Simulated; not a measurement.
# MgHClO (model structure) sheet: optical absorption, part 3 of 3

Aim: how much light one layer of MgHClO (model structure) absorbs, and at which energies. The cell was made here by substitution or stacking, whether or not such a phase is known.

DFT, PBE, plane-wave PAW, default files, scalar-relativistic, independent-particle optical response without local fields.

So far. Step 3 (Ground state and bands): There is a gap, 2.34 eV on the path, so no carriers' term is needed.

### 5. Static response with local fields

A static field by perturbation theory: the induced potential is included, and the Born charges come with it.

This step: DFT, PBE, plane-wave PAW, default files, scalar-relativistic, static field response by perturbation theory with local fields.

The input, input.yaml:

```yaml
crystal:
  lattice:
    - [3.4173143825, 0.0, 0.0]
    - [1.7086571912, 2.959481068, 0.0]
    - [0.0, 0.0, 30.6349886327]
  atoms:
    - { symbol: Cl, position: [0.3333333333, 0.3333333333, 0.2636396766] }
    - { symbol: Mg, position: [0.0, 0.0, 0.311603802] }
    - { symbol: O, position: [0.6666666667, 0.6666666667, 0.3435177995] }
    - { symbol: H, position: [0.6666666667, 0.6666666667, 0.3751314104] }
  periodic: [true, true, false]
kpoints:
  mp_grid: { grid: [9, 9, 1] }
scf:
  occupations: { method: fixed }
hamiltonian:
  xc: pbe
  pseudopotentials: { kind: paw }
dielectric: {}
```

Command:

```
dft run input.yaml --threads 4 --pin off --max-ram 8192MiB --backend cpu --events-out ev --progress --plain --runs-dir out
```

Numbers of over 12 decimals in the logs are rounded to 6 here.

Log:

```text
[...]
Crystal: 4 atoms, lattice volume = 309.826 Å³
Basis set: ecut = 420 eV, 6079 PW (Γ), exchange–correlation on 48×48×432 points (8 copies of the dense FFT grid, shifted against one another)
Bands: 16, of which v1, the nominal top of the filled ones, is band 12 counted from 1 (11 counted from 0)
Symmetry: 6 space group operations
k-points: 25 of 81 (irreducible under 2 space group operations, time reversal used)
[...]
SCF iter   1: F=—  HF=-3590.987609 eV  |F-HF|=—  |Δ(HF+E_count)|=         —  Δρ=1.30e-3  dr2=6.45e-3  ethr=1.77e-3  ⟨swp⟩=6.3  Hψ=2034  notcnv=0  defer=48
[...]
SCF iter   9: F=-3590.987285 eV  HF=-3590.987285 eV  |F-HF|=5.87e-11  |Δ(HF+E_count)|=   1.74e-9  Δρ=1.66e-7  dr2=6.20e-11  ethr=1.00e-12  ⟨swp⟩=13.4  Hψ=2964  notcnv=0
SCF 1 converged in 9 iterations: F = -3590.987285 eV  dr2 = 6.20e-11
[...]
DFPT response loops at Γ: preconditioner auto → none (the input reference at scf.mixing.eps_inf says where Resta's filter doesn't serve); β = 0.50; Broyden in place of MSR1
── the response to a field inside a basis, on 10×10×1 k-points: an SCF that follows is theirs, and a resumed run solves both again ──
Bands: 13, of which v1, the nominal top of the filled ones, is band 12 counted from 1 (11 counted from 0)
k-points: 30 of 100 (irreducible under 2 space group operations, time reversal used)
[...]
Eigensolver: Dense (30 Hₖ)
SCF iter   1: F=—  HF=-3590.986407 eV  |F-HF|=—  |Δ(HF+E_count)|=         —  Δρ=1.21e-4  dr2=1.07e-5  ethr=1.00e-1
[...]
SCF iter   4: F=-3590.986410 eV  HF=-3590.986410 eV  |F-HF|=1.11e-8  |Δ(HF+E_count)|=   1.90e-7  Δρ=3.68e-6  dr2=3.27e-8  ethr=6.05e-9
SCF 1 converged in 4 iterations: F = -3590.986410 eV  dr2 = 3.27e-8
[...]
SCF converged after 9 iterations
Free energy (F): -3590.987285 eV
[...]
Internal energy: -3590.987285 eV  (E = F + TS)
E sigma→0 (E₀):  -3590.987285 eV
Fermi energy:    -5.710871 eV
[...]
--- Band table (eV; the first three rows and the last of 25) ---
  k-point 0: bands = [... 8 lower, -7.5173, -7.5173, -5.7109, -5.7109, -3.3702 (-3.3702°), -1.9630, -1.0911, 0.0340]
  k-point 1: bands = [... 8 lower, -7.5609, -7.2948, -6.1747, -5.7949, -3.1325 (-3.1325°), -1.7418, -0.8473, 0.2951]
  k-point 2: bands = [... 8 lower, -7.6693, -7.2088, -7.0363, -5.9954, -2.4977 (-2.4977°), -1.0969, -0.1689, 1.0108]
  k-point 24: bands = [... 8 lower, -8.6067, -8.0551, -7.2086, -6.7012, 0.2475 (0.2475°), 1.8778, 2.1394, 2.7218]
  ° read free of the cell's end (the report's vacuum.weakly_bound_levels)
--- Dielectric response (ions clamped): 3 representative field directions + reference, inside a basis on a mesh of 100 k-points (Σ response iterations 15) ---
  ε∞ (high-frequency dielectric tensor):
        1.333898     0.000000     0.000000
        0.000000     1.333898    -0.000000
        0.000000    -0.000000     1.118316
  α∞ (the layer's polarisability for a field applied outside it; Å, Gaussian; ε∞ is over the cell's 30.635 Å):
        0.813995     0.000000     0.000000
        0.000000     0.813995    -0.000000
        0.000000    -0.000000     0.288436
  Born effective charges Z* (e; rows j = field, columns β = displacement):
    site 0:
        -1.05888   -0.00000   -0.00000
         0.00000   -1.05888   -0.00000
        -0.00000   -0.00000   -0.25336
    site 1:
         2.16574    0.00000    0.00000
         0.00000    2.16574   -0.00000
         0.00000   -0.00000    0.61371
    site 2:
        -1.42048   -0.00000   -0.00000
        -0.00000   -1.42048    0.00000
        -0.00000    0.00000   -0.35177
    site 3:
         0.31362   -0.00000    0.00000
         0.00000    0.31362    0.00000
         0.00000    0.00000   -0.00858
  Z* charge neutrality: 1.501e-3 e pre-enforcement
  solved inside a basis spanned on kpoints, on 10×10×1 k-points, its susceptibility summed on 14×14×1: ε∞ is read to err by 1.7e-3, Z* by 1.1e-2 e (field_mesh: kpoints solves on kpoints); Z* is corrected for what the basis lacks
```

The job ended after 74 s (4 threads of Arm Neoverse V2, shared host; peak memory 0.99 GiB; 1.8 min of CPU time).

Numbers from this step:

```
static polarisability along x : 0.814 Å
```

Polarisability per area with local fields (Å):

```
0.8140 0.0000 0.0000
0.0000 0.8140 0.0000
0.0000 0.0000 0.2884
```

Diagonal elements. Born, by row:

```
atom  Z*xx (e)  Z*yy (e)  Z*zz (e)
 Cl1    -1.059    -1.059    -0.253
 Mg2     2.166     2.166     0.614
  O3     -1.42     -1.42    -0.352
  H4     0.314     0.314    -0.009
```

The principal values of the polarisability per area with local fields are 0.2884, 0.8140 and 0.8140 Å.

### 6. What came out

```
gap on the path                                                   : 2.34 eV
least direct gap on the path                                      : 2.34 eV
static polarisability along x                                     : 0.895 Å
onset (0.5 % absorbance, or the direct gap if higher)             : 4.07 eV
strongest absorbance peak                                         : 11.5 eV
peak absorbance                                                   : 16.2 %
static polarisability along x (static response with local fields) : 0.814 Å
```

**Reading.** At this level (PBE, independent particles) the MgHClO sheet has a static in-plane polarisability of 0.90 Å (0.81 Å with local fields) and absorbs 0.0 % of green light at normal incidence. The gap on the path is direct, 2.34 eV. The absorbance passes 0.5 % only at 4.07 eV, 1.73 eV above the least direct gap: the lowest transitions are weak or forbidden for this polarisation, or few states take part. In the base run the highest peak of the absorbance is 16.2 % of normally incident light, at 11.47 eV (E ∥ x, up to 12 eV). With local fields and the functional's kernel the static response is 0.814 against 0.895 for independent particles (-9 %). In the base spectrum excitons and phonon-assisted transitions are missing, and so are local fields; PBE gaps are as a rule too small, which pulls the onset down and the polarisability up. In the base run ε includes the program's bounded estimate of what the bands above those summed add. In the base run the cell is 30.6 Å high, and the in-plane polarisability is (ε − 1) times that height over 4π; a run in another cell uses its own height. Besides steps told in other documents, this task had 1 step that ran out of time; those not told in a step above aren't shown.

[Logs are printed without paths, hosts, clocks, repeated set-up lines and the standing remarks that a program may print on its own settings, such as how far it seeks lower states.]

[Hosts, paths, dates, database ids (printed as entryN), source tags and the programs' standing remarks are cut or masked in the printed files.]
